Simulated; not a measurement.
Records of electronic-structure calculations.

```cif
data_sralh3
_symmetry_space_group_name_H-M 'Pm-3m'
_symmetry_Int_Tables_number 221
_cell_length_a 4.4956
_cell_length_b 4.4956
_cell_length_c 4.4956
_cell_angle_alpha 90.000
_cell_angle_beta 90.000
_cell_angle_gamma 90.000
_cell_volume 90.86
loop_
_atom_site_label
_atom_site_type_symbol
_atom_site_symmetry_multiplicity
_atom_site_Wyckoff_symbol
_atom_site_fract_x
_atom_site_fract_y
_atom_site_fract_z
_atom_site_occupancy
Sr1 Sr 1 b 0.50000 0.50000 0.50000 1
Al1 Al 1 a 0.00000 0.00000 0.00000 1
H1 H 3 c 0.00000 0.50000 0.50000 1
_calc_subject 'SrAlH3 (Pm-3m): the cell at rest'
_calc_method 'DFT PBEsol, scalar-relativistic, plane waves, PAW; PAW set soft_1'
_calc_program 'unnamed code'
_calc_settings_of_one_run 'cutoff 420 eV, 8×8×8 k-mesh, Methfessel-Paxton occupations, smearing width 0.2 eV, PAW set soft 1'
_calc_cost '3 runs, 6.7 s in all on 4 threads of Arm Neoverse V1, shared host (the runs of this entry)'
_calc_notes 'The PAW files were made for PBE and serve the other functionals too.'
_calc_space_group_after_relaxation_within_0p01_a 'Pm-3m'
_calc_lattice_constant_a '4.496 Å'
_calc_lattice_constant_b '4.496 Å'
_calc_lattice_constant_c '4.496 Å'
_calc_volume_per_atom '18.2 Å³'
```

[Logs are printed without paths, hosts, clocks, repeated set-up lines and the standing remarks that a program may print on its own settings, such as how far it seeks lower states.]

[Hosts, paths, dates, database ids (printed as entryN), source tags and the programs' standing remarks are cut or masked in the printed files.]
